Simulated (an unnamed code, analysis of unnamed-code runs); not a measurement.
**AlAs (F-43m): C_As, q = −1**

One charge state (−1) of a substitutional impurity in AlAs (F-43m), run in a cell of 64 host atoms with 1 As taken out and 1 C put in.

Program: the unnamed code. Level of theory: plane-wave PAW DFT, PBE; relaxation and single points of a defect supercell at fixed charge in a uniform background. Results are calculated unless marked as measured.

### Step 1. Starting point

The cell holds 64 atoms: 32 Al, 31 As and 1 C. Its edges and angles: a = 11.456 Å, b = 11.456 Å, c = 11.456 Å, α = 90.0°, β = 90.0°, γ = 90.0°. It derives from AlAs (space group F-43m). Nearest the centre at fractional (0.375, 0.375, 0.375): C8 at 0.00 Å, Al12 at 2.48 Å, Al19 at 2.48 Å, Al34 at 2.48 Å, Al57 at 2.48 Å, As7 at 4.05 Å, As6 at 4.05 Å, As5 at 4.05 Å. The cell carries charge −1.

The host's dielectric constants go in as inputs: 9.50 for the electrons alone, 11.56 with the ions, from a response run on this crystal (DFPT, PBE) at that run's own cell.

The cell's shortest repeat is 11.5 Å.

### Step 2. Geometry, PBE

Random displacements of about 0.05 Å break the site symmetry at the start, so that the relaxation can reach a distorted minimum if there is one. Forces are taken at the zone centre alone. The cell holds 1 electron more than the neutral one, with a uniform background that keeps it neutral on the whole.

qm1.relax_smeared/input.yaml reads:

```yaml
crystal:
  lattice:
    - [11.45576723, 0.0, 0.0]
    - [0.0, 0.0, -11.45576723]
    - [0.0, 11.45576723, 0.0]
  atoms:
    - { symbol: Al, position: [0.0, 0.0, 0.0] }
    - { symbol: Al, position: [0.0, 0.25, 0.25] }
    - { symbol: Al, position: [0.25, 0.0, 0.25] }
    - { symbol: Al, position: [0.25, 0.25, 0.0] }
    - { symbol: As, position: [0.125, 0.125, 0.375] }
    - { symbol: As, position: [0.125, 0.375, 0.125] }
    - { symbol: As, position: [0.375, 0.125, 0.125] }
    - { symbol: C, position: [0.375, 0.375, 0.375] }
    - { symbol: Al, position: [0.0, 0.0, 0.5] }
    - { symbol: Al, position: [0.0, 0.25, 0.75] }
    - { symbol: Al, position: [0.25, 0.0, 0.75] }
    - { symbol: Al, position: [0.25, 0.25, 0.5] }
    - { symbol: As, position: [0.125, 0.125, 0.875] }
    - { symbol: As, position: [0.125, 0.375, 0.625] }
    - { symbol: As, position: [0.375, 0.125, 0.625] }
    - { symbol: As, position: [0.375, 0.375, 0.875] }
    - { symbol: Al, position: [0.0, 0.5, 0.0] }
    - { symbol: Al, position: [0.0, 0.75, 0.25] }
    - { symbol: Al, position: [0.25, 0.5, 0.25] }
    - { symbol: Al, position: [0.25, 0.75, 0.0] }
    - { symbol: As, position: [0.125, 0.625, 0.375] }
    - { symbol: As, position: [0.125, 0.875, 0.125] }
    - { symbol: As, position: [0.375, 0.625, 0.125] }
    - { symbol: As, position: [0.375, 0.875, 0.375] }
    - { symbol: Al, position: [0.0, 0.5, 0.5] }
    - { symbol: Al, position: [0.0, 0.75, 0.75] }
    - { symbol: Al, position: [0.25, 0.5, 0.75] }
    - { symbol: Al, position: [0.25, 0.75, 0.5] }
    - { symbol: As, position: [0.125, 0.625, 0.875] }
    - { symbol: As, position: [0.125, 0.875, 0.625] }
    - { symbol: As, position: [0.375, 0.625, 0.625] }
    - { symbol: As, position: [0.375, 0.875, 0.875] }
    - { symbol: Al, position: [0.5, 0.0, 0.0] }
    - { symbol: Al, position: [0.5, 0.25, 0.25] }
    - { symbol: Al, position: [0.75, 0.0, 0.25] }
    - { symbol: Al, position: [0.75, 0.25, 0.0] }
    - { symbol: As, position: [0.625, 0.125, 0.375] }
    - { symbol: As, position: [0.625, 0.375, 0.125] }
    - { symbol: As, position: [0.875, 0.125, 0.125] }
    - { symbol: As, position: [0.875, 0.375, 0.375] }
    - { symbol: Al, position: [0.5, 0.0, 0.5] }
    - { symbol: Al, position: [0.5, 0.25, 0.75] }
    - { symbol: Al, position: [0.75, 0.0, 0.75] }
    - { symbol: Al, position: [0.75, 0.25, 0.5] }
    - { symbol: As, position: [0.625, 0.125, 0.875] }
    - { symbol: As, position: [0.625, 0.375, 0.625] }
    - { symbol: As, position: [0.875, 0.125, 0.625] }
    - { symbol: As, position: [0.875, 0.375, 0.875] }
    - { symbol: Al, position: [0.5, 0.5, 0.0] }
    - { symbol: Al, position: [0.5, 0.75, 0.25] }
    - { symbol: Al, position: [0.75, 0.5, 0.25] }
    - { symbol: Al, position: [0.75, 0.75, 0.0] }
    - { symbol: As, position: [0.625, 0.625, 0.375] }
    - { symbol: As, position: [0.625, 0.875, 0.125] }
    - { symbol: As, position: [0.875, 0.625, 0.125] }
    - { symbol: As, position: [0.875, 0.875, 0.375] }
    - { symbol: Al, position: [0.5, 0.5, 0.5] }
    - { symbol: Al, position: [0.5, 0.75, 0.75] }
    - { symbol: Al, position: [0.75, 0.5, 0.75] }
    - { symbol: Al, position: [0.75, 0.75, 0.5] }
    - { symbol: As, position: [0.625, 0.625, 0.875] }
    - { symbol: As, position: [0.625, 0.875, 0.625] }
    - { symbol: As, position: [0.875, 0.625, 0.625] }
    - { symbol: As, position: [0.875, 0.875, 0.875] }
  host:
    repeats: [2, 2, 2]
    atoms:
      - { symbol: Al, position: [0.0, 0.0, 0.0] }
      - { symbol: Al, position: [0.0, 0.5, 0.5] }
      # ... 6 more atoms of the perfect host
total_charge: -1
basis:
  ecutwfc: 420
  xc_grid: 2
hamiltonian:
  xc: pbe
kpoints:
  mp_grid: { grid: [1, 1, 1] }
scf:
  occupations: { method: fermi_dirac, width: 0.01 }
  max_iter: 60
output:
  forces: true
  charged_corrections:
    epsilon: 9.5
    static_epsilon: 11.56
    defect_position: [0.375, 0.375, 0.375]
relax:
  f_tol: 0.01
  max_steps: 80
  random_displacement: { amplitude: 0.05, seed: 2226 }
checkpoint:
  write: "../qm1.relax_smeared.run"
  compress: false
  write_wavefunctions: true
  write_every: 100000
```

The run is started by

```sh
$ dft run input.yaml --threads 8 --pin off --max-ram 14131MiB --backend cpu --events-out ev --progress --plain --runs-dir out
```

Numbers of over 12 decimals in the logs are rounded to 6 here.

Output:

```text
[... repeated set-up lines and file paths are left out, and long positions are rounded to six places ...]
Engine: dft, aarch64-unknown-linux-gnu
Pseudopotentials: kind: paw
Pseudopotential: Al, paw, valence charge 3, recommended cutoff 420 eV (normal), Al.paw
Pseudopotential: As, paw, valence charge 15, recommended cutoff 420 eV (normal), As.paw
Pseudopotential: C, paw, valence charge 4, recommended cutoff 420 eV (normal), C.paw
Functional definition: PBE
  parameter kappa = 0.804
  parameter beta = 0.066725
  exchange = pbe_x(kappa = kappa, mu = beta*pi^2/3)
  correlation = pbe_c(beta = beta)
Crystal: 64 atoms, lattice volume = 1503.393 Å³
Basis set: ecut = 420 eV, 29423 PW (Γ), exchange–correlation on 160×160×160 points (8 copies of the dense FFT grid, shifted against one another)
Bands: 347, of which v1, the nominal top of the filled ones, is band 283 counted from 1 (282 counted from 0)
Symmetry: 1 space group operations
k-points: 1
Non-local potential: Al, projectors of the file, l = 0: 2, l = 1: 2, l = 2: 1
Non-local potential: As, projectors of the file, l = 0: 2, l = 1: 2, l = 2: 3, l = 3: 1
Non-local potential: C, projectors of the file, l = 0: 2, l = 1: 2, l = 2: 1
PAW form: soft (Blöchl's): semilocal exchange-correlation on the pseudo side does not see the compensation charge
PAW one-centre angular grid: Al, 110 points (default); XC on 64 Gauss nodes
PAW one-centre angular grid: As, 590 points (default); XC on 64 Gauss nodes
PAW one-centre angular grid: C, 110 points (default); XC on 64 Gauss nodes
Initial density: superposition of atomic densities (neutral atoms scaled as one to the charged cell's electrons: chi_scale 0, normalization atom), corrected by the library's trained network
Initial wavefunctions: pseudopotential atomic-orbital guess
Functional: x = pbe(κ = 0.804, μ = 0.219515), c = pbe(β = 0.066725)
SCF iter   1: F=—  HF=-168006.822074 eV  |F-HF|=—  |Δ(HF+E_count)|=         —  Δρ=4.84e-3  dr2=1.04e0  ethr=1.77e-3  ⟨swp⟩=6.0  Hψ=1323  notcnv=0  defer=15
preconditioner: auto → Resta (q_TF=auto, 2.318 Å⁻¹)  ε∞=4.5  [insulator: Δε(μ)=1.172 eV  Ē_g=8.230 eV  σ=0.010 eV  W_gap=1.00  n_scr=304 (ndim 8)  ℏωp=15.3 eV  f_vac=0.009  D(μ)=0.00/eV (n_scr^D=0)  ε∞_Penn≈4.5]
SCF iter   2: F=—  HF=-168006.609285 eV  |F-HF|=—  |Δ(HF+E_count)|=   2.13e-1  Δρ=2.24e-3  dr2=2.12e-1  ethr=1.83e-4  ⟨swp⟩=2.0  Hψ=505  notcnv=0  defer=56
SCF iter   3: F=—  HF=-168006.543467 eV  |F-HF|=—  |Δ(HF+E_count)|=   6.58e-2  Δρ=5.91e-4  dr2=9.53e-3  ethr=3.75e-5  ⟨swp⟩=3.0  Hψ=397  notcnv=0  defer=56
SCF iter   4: F=—  HF=-168006.540739 eV  |F-HF|=—  |Δ(HF+E_count)|=   2.73e-3  Δρ=1.76e-4  dr2=1.00e-3  ethr=1.68e-6  ⟨swp⟩=2.0  Hψ=691  notcnv=0  defer=56
SCF iter   5: F=—  HF=-168006.541420 eV  |F-HF|=—  |Δ(HF+E_count)|=   6.80e-4  Δρ=7.31e-5  dr2=1.42e-4  ethr=1.77e-7  ⟨swp⟩=2.0  Hψ=574  notcnv=0  defer=56
SCF iter   6: F=—  HF=-168006.541463 eV  |F-HF|=—  |Δ(HF+E_count)|=   4.37e-5  Δρ=1.89e-5  dr2=7.37e-6  ethr=2.51e-8  ⟨swp⟩=2.0  Hψ=574  notcnv=0  defer=56
SCF iter   7: F=-168006.541469 eV  HF=-168006.541469 eV  |F-HF|=1.41e-7  |Δ(HF+E_count)|=   5.83e-6  Δρ=4.67e-6  dr2=5.53e-7  ethr=4.42e-10  ⟨swp⟩=4.0  Hψ=1014  notcnv=0
SCF 1 converged in 7 iterations: F = -168006.541469 eV  dr2 = 5.53e-7
  greatest PAW one-centre occupation: 0.999 electrons in one spin orbital (limit 2), on the As atom at site 45 (counted from 0), in its partial waves of l = 2
relax step   1: F+E_penalty+E_count = -168006.54146929 eV  Δ(F+E_penalty+E_count) = +0.000e0 eV  max|allowed force component| = 2.094e0 eV/Å  Δτ_max = 0.0000 Å  (7 SCF iters, dr2 threshold 2.50e-6 eV, accepted)
[... the SCF cycles and remarks between the steps are left out from here to the last step ...]
relax step   2: F+E_penalty+E_count = -168009.03822543 eV  Δ(F+E_penalty+E_count) = -2.497e0 eV  max|allowed force component| = 1.220e0 eV/Å  Δτ_max = 0.1995 Å  (6 SCF iters, dr2 threshold 1.00e-4 eV, accepted)
relax step   3: F+E_penalty+E_count = -168010.13201908 eV  Δ(F+E_penalty+E_count) = -1.094e0 eV  max|allowed force component| = 1.923e-1 eV/Å  Δτ_max = 0.1949 Å  (6 SCF iters, dr2 threshold 9.30e-5 eV, accepted)
relax step   4: F+E_penalty+E_count = -168010.20804496 eV  Δ(F+E_penalty+E_count) = -7.603e-2 eV  max|allowed force component| = 7.466e-2 eV/Å  Δτ_max = 0.0645 Å  (6 SCF iters, dr2 threshold 2.31e-6 eV, accepted)
relax step   5: F+E_penalty+E_count = -168010.21823122 eV  Δ(F+E_penalty+E_count) = -1.019e-2 eV  max|allowed force component| = 1.372e-2 eV/Å  Δτ_max = 0.0160 Å  (6 SCF iters, dr2 threshold 3.48e-7 eV, accepted)
SCF iter   1: F=—  HF=-168010.217105 eV  |F-HF|=—  |Δ(HF+E_count)|=         —  Δρ=6.42e-5  dr2=7.85e-5  ethr=1.22e-7  ⟨swp⟩=4.0  Hψ=697  notcnv=0  defer=60
SCF iter   2: F=—  HF=-168010.218459 eV  |F-HF|=—  |Δ(HF+E_count)|=   1.35e-3  Δρ=3.52e-5  dr2=2.01e-5  ethr=1.39e-8  ⟨swp⟩=2.0  Hψ=477  notcnv=0  defer=60
SCF iter   3: F=—  HF=-168010.218457 eV  |F-HF|=—  |Δ(HF+E_count)|=   1.99e-6  Δρ=1.20e-5  dr2=3.22e-6  ethr=3.55e-9  ⟨swp⟩=2.0  Hψ=414  notcnv=0  defer=60
SCF iter   4: F=—  HF=-168010.218456 eV  |F-HF|=—  |Δ(HF+E_count)|=   3.85e-7  Δρ=2.76e-6  dr2=1.85e-7  ethr=5.69e-10  ⟨swp⟩=2.0  Hψ=415  notcnv=0  defer=60
SCF iter   5: F=-168010.218456 eV  HF=-168010.218456 eV  |F-HF|=1.19e-8  |Δ(HF+E_count)|=   3.62e-8  Δρ=9.73e-7  dr2=1.96e-8  ethr=1.77e-11  ⟨swp⟩=4.0  Hψ=953  notcnv=0
SCF 6 converged in 5 iterations: F = -168010.218456 eV  dr2 = 1.96e-8
relax step   6: F+E_penalty+E_count = -168010.21845646 eV  Δ(F+E_penalty+E_count) = -2.252e-4 eV  max|allowed force component| = 9.681e-4 eV/Å  Δτ_max = 0.0018 Å  (5 SCF iters, accepted)
NSCF: frozen V_eff on 1 k-points
the band table was solved once a step of the walk had ended and its energy, with any forces and stress, was formed, with the checks that follow a solve (1420 applications of the Hamiltonian). They found nothing against the state; [...]
SCF converged after 5 iterations
Free energy (F): -168010.218456 eV
Harris-Foulkes:  -168010.218456 eV  (|F-HF|=1.19e-8)
Internal energy: -168010.218456 eV  (E = F + TS)
E sigma→0 (E₀):  -168010.218456 eV
Fermi energy:    6.622246 eV
--- Per-component energies (eV) ---
  E_band       = -8458.908491
  E_kinetic    = 4018.853565
  E_local      = -67034.213429  (includes V_loc(G=0)·N_el)
  E_nonlocal   = -20427.787519
  E_hartree    = 35690.588278
  E_xc         = -3768.850448
  E_vxc        = -3435.981864  (∫ρ·V_xc dr)
  E_paw        = -71963.295445  (= ΣΔE_a)
  E_vpaw       = 7039.046550  (= ΣTr[D̂ρ^β])
  E_aug_tail   = 0.000209  (compensation charges beyond the density's cutoff)
  E_ewald      = -44525.513668
  E_smearing   = -0.000000  (= −TS)
  E_closure    = 0.000000  (closes the sum)
  E_deformation_potential = -12.347313  (in the stress; not in F)
  Σ components = -168010.218456   (vs F -168010.218456, Δ=0.00e0)
--- Forces (eV/Å), atoms counted from 1 ---
  atom   1  Al    -0.00004259    -0.00030197     0.00012368
  atom   2  Al    -0.00053261     0.00023031     0.00006050
  [... 2 atoms left out ...]
  atom   5  As     0.00042790     0.00010294    -0.00060825
  [... 2 atoms left out ...]
  atom   8  C      0.00045374     0.00024285     0.00086725
  [... 3 atoms left out ...]
  atom  12  Al    -0.00046987     0.00022855     0.00037464
  [... 1 atom left out ...]
  atom  14  As     0.00058335    -0.00024179     0.00030814
  atom  15  As    -0.00020031    -0.00013299    -0.00025496
  [... 3 atoms left out ...]
  atom  19  Al    -0.00077655     0.00044633    -0.00093668
  [... 3 atoms left out ...]
  atom  23  As     0.00007155     0.00019841     0.00038139
  [... 7 atoms left out ...]
  atom  31  As     0.00040312    -0.00065969     0.00056605
  [... 2 atoms left out ...]
  atom  34  Al     0.00096813     0.00019617     0.00011956
  [... 22 atoms left out ...]
  atom  57  Al     0.00032147     0.00009111    -0.00080149
  [... 7 atoms left out ...]
  max |Σ_I F_I| component: 2.92e-6 eV/Å
--- Charged-cell corrections in eV (Makov–Payne, q = -1.000 e, ε = 11.560) ---
  F (periodic)     = -168010.218456  (uncorrected; the corrections below are reported, never added to it)
  E_corr1          = +0.154257  (monopole, q²α_M/2εL)
  F Makov-Payne    = -168010.064200  (F + E_corr1; no measured alignment; for a localised charge, not one spread in a band: unchecked)
  no potential alignment in this run, which stands beside a crystal: run the host's input off dft write-host-input, and read the two finished runs by dft place-levels (neither reads a slab, a wire or a sheet, whose cell leaves a vacuum)
--- Band table (eV) ---
  k-point 0: bands = ["-28.5185", "-28.5185", "-28.5184", "-28.5118", [... 339 left out ...] "11.3886", "11.4520", "11.4521", "11.4521"]
--- Relaxed structure (6 steps of the walk, 6 accepted, 0 SCFs on fresh bases) ---
  F+E_penalty+E_count = -168010.21845646 eV   max|allowed force component| = 9.681e-4 eV/Å
  atoms:
    - { symbol: Al, position: [-7.298579919548958e-5, 0.000311, 0.000281] }
    - { symbol: Al, position: [0.001924, 0.250296, 0.250244] }
    [... 2 atoms left out ...]
    - { symbol: As, position: [0.130916, 0.131314, 0.376702] }
    [... 2 atoms left out ...]
    - { symbol: C, position: [0.374717, 0.375121, 0.375065] }
    [... 3 atoms left out ...]
    - { symbol: Al, position: [0.271838, 0.272239, 0.477956] }
    [... 1 atom left out ...]
    - { symbol: As, position: [0.130919, 0.373483, 0.618890] }
    - { symbol: As, position: [0.373095, 0.131314, 0.618874] }
    [... 3 atoms left out ...]
    - { symbol: Al, position: [0.271842, 0.477995, 0.272172] }
    [... 3 atoms left out ...]
    - { symbol: As, position: [0.373096, 0.618923, 0.131265] }
    [... 7 atoms left out ...]
    - { symbol: As, position: [0.376359, 0.618916, 0.618885] }
    [... 2 atoms left out ...]
    - { symbol: Al, position: [0.477590, 0.272222, 0.272183] }
    [... 22 atoms left out ...]
    - { symbol: Al, position: [0.477608, 0.477991, 0.477955] }
    [... 7 atoms left out ...]
```

Run time: 62 s. Hardware: 8 threads of Arm Neoverse N1, shared host; peak memory 1.9 GiB.

The steps of the relaxation:

```
step  energy less that of the first step (eV)  largest force component (eV/Å)
   1                                   0.0000                          2.0936
   2                                  -2.4968                          1.2198
   3                                  -3.5906                          0.1923
   4                                  -3.6666                          0.0747
   5                                  -3.6768                          0.0137
   6                                  -3.6770                          0.0010
```

The atoms that moved most (Å, from the sites as typed, ahead of the random displacement, the mean shift of all atoms taken out):

```
atom      dx      dy      dz  length
Al57  -0.253  -0.253   0.253   0.439
Al12   0.253  -0.253  -0.253   0.439
Al34  -0.254   0.253  -0.253   0.439
Al19   0.253   0.253   0.253   0.439
As38  -0.071   0.071   0.019   0.102
As15  -0.019  -0.071  -0.071   0.102
As37  -0.071  -0.019  -0.071   0.102
As21   0.071  -0.019   0.071   0.102
```

The largest force component ends at 0.0010 eV/Å, within the tolerance of 0.01 eV/Å. The energy fell by 3.68 eV, counted from the randomly displaced start.

Neighbours of C8 at the end:

```
atom  distance (Å)
Al19         2.041
Al12         2.041
Al57         2.041
Al34         2.041
As21         3.950
As38         3.950
As23         3.950
 As5         3.950
 As6         3.950
As53         3.950
As15         3.950
As31         3.950
As37         3.950
As14         3.950
 As7         3.950
As46         3.950
```

(Continued in part 2 of 2.)

[Logs are printed without paths, hosts, clocks, repeated set-up lines and the standing remarks that a program may print on its own settings, such as how far it seeks lower states.]

[Hosts, paths, dates, database ids (printed as entryN), source tags and the programs' standing remarks are cut or masked in the printed files.]

[A defect's name tells the site on which it was built; relaxed atoms can leave that site.]

[For some hosts the program warned that the k-mesh of the response run may be too coarse for force constants and the static dielectric constant; such warnings are not shown here.]
